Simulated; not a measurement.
# HfO2 (Fm-3m): optical mode 4 T2g single part against strain, fitted and tested on a withheld row

System: HfO2 (Fm-3m), 2 O and 1 Hf in the cell. From the study “HfO2 (Fm-3m) under biaxial strain in the (001) plane”.

Method: DFT PBEsol, scalar-relativistic, plane waves, PAW; PAW set soft_1. Settings shared by all rows: cutoff 420 eV. These are harmonic frequencies at zero temperature: anharmonic shifts, linewidths and thermal expansion are left out. Spin-orbit coupling is left out, which can matter for the heavy elements here. The PAW files were made for PBE; the program adapts parts of them to the functional of the run, but their partial waves stay those of PBE, an approximation that was not tested in this session. Only the zone centre was solved, so an instability at another wavevector cannot show here.

Without the LO-TO term; optical modes are counted from below at rest and tracked from member to member by their patterns, and modes that stay within 0.3 cm⁻¹ of each other stand once; the edges not held and the atoms are relaxed in each cell.

The table, with one value held back:

```csv
strain (%),optical mode 4 T2g single part (cm⁻¹)
-4,570.44
-3,573.82
-2,576.49
-1,578.61
0,?
1,581.50
2,582.43
3,583.10
4,583.51
```

Fit the rows given and predict the optical mode 4 T2g single part at strain = 0 %.

**Law.** A mode that keeps its pattern shifts smoothly with strain, linearly at first; a cubic holds the slope and its change. In symbols, ω = c0 + c1 x + c2 x² + c3 x³, x in %, with optical mode 4 T2g single part in cm⁻¹.

**Fit.** Least squares on 8 rows gives c0 = 580.278, c1 = 1.4346, c2 = -0.20535 and c3 = 0.012449.

| strain (%) | computed | fit | computed − fit |
| --- | --- | --- | --- |
| -4 | 570.44 | 570.457 | -0.017 |
| -3 | 573.82 | 573.790 | 0.030 |
| -2 | 576.49 | 576.488 | 0.002 |
| -1 | 578.61 | 578.626 | -0.016 |
| 1 | 581.50 | 581.520 | -0.020 |
| 2 | 582.43 | 582.425 | 0.005 |
| 3 | 583.10 | 583.070 | 0.030 |
| 4 | 583.51 | 583.528 | -0.018 |

At zero strain the mode shifts by 1.43 cm⁻¹, or 0.247 %, for each percent of strain.

**Prediction.** At strain = 0 % the law predicts 580.278 cm⁻¹. The computed value is 580.25 cm⁻¹, 0.028 below the prediction (under 0.1 % of it). The row lies between fitted rows, so this is an interpolation. The miss is 1.4 times the rms residual of the fit, 0.020.

Measured cost of this study's runs, whether or not they are used above (PBEsol, HfO2, 3 atoms, cutoff 420 eV), all on 4 threads of Intel Xeon Platinum 8559C (Emerald Rapids), shared host:

| run | k-mesh | runs | wall time |
| --- | --- | --- | --- |
| cell relaxation | 6×6×6 | 1 | 1.1 s |
| cell relaxation | 8×8×8 | 10 | 0.99 to 3.3 s each |
| DFPT phonons | 8×8×8 | 9 | 7.7 to 36 s each |

[Logs are printed without paths, hosts, clocks, repeated set-up lines and the standing remarks that a program may print on its own settings, such as how far it seeks lower states.]

[Hosts, paths, dates, database ids (printed as entryN), source tags and the programs' standing remarks are cut or masked in the printed files.]
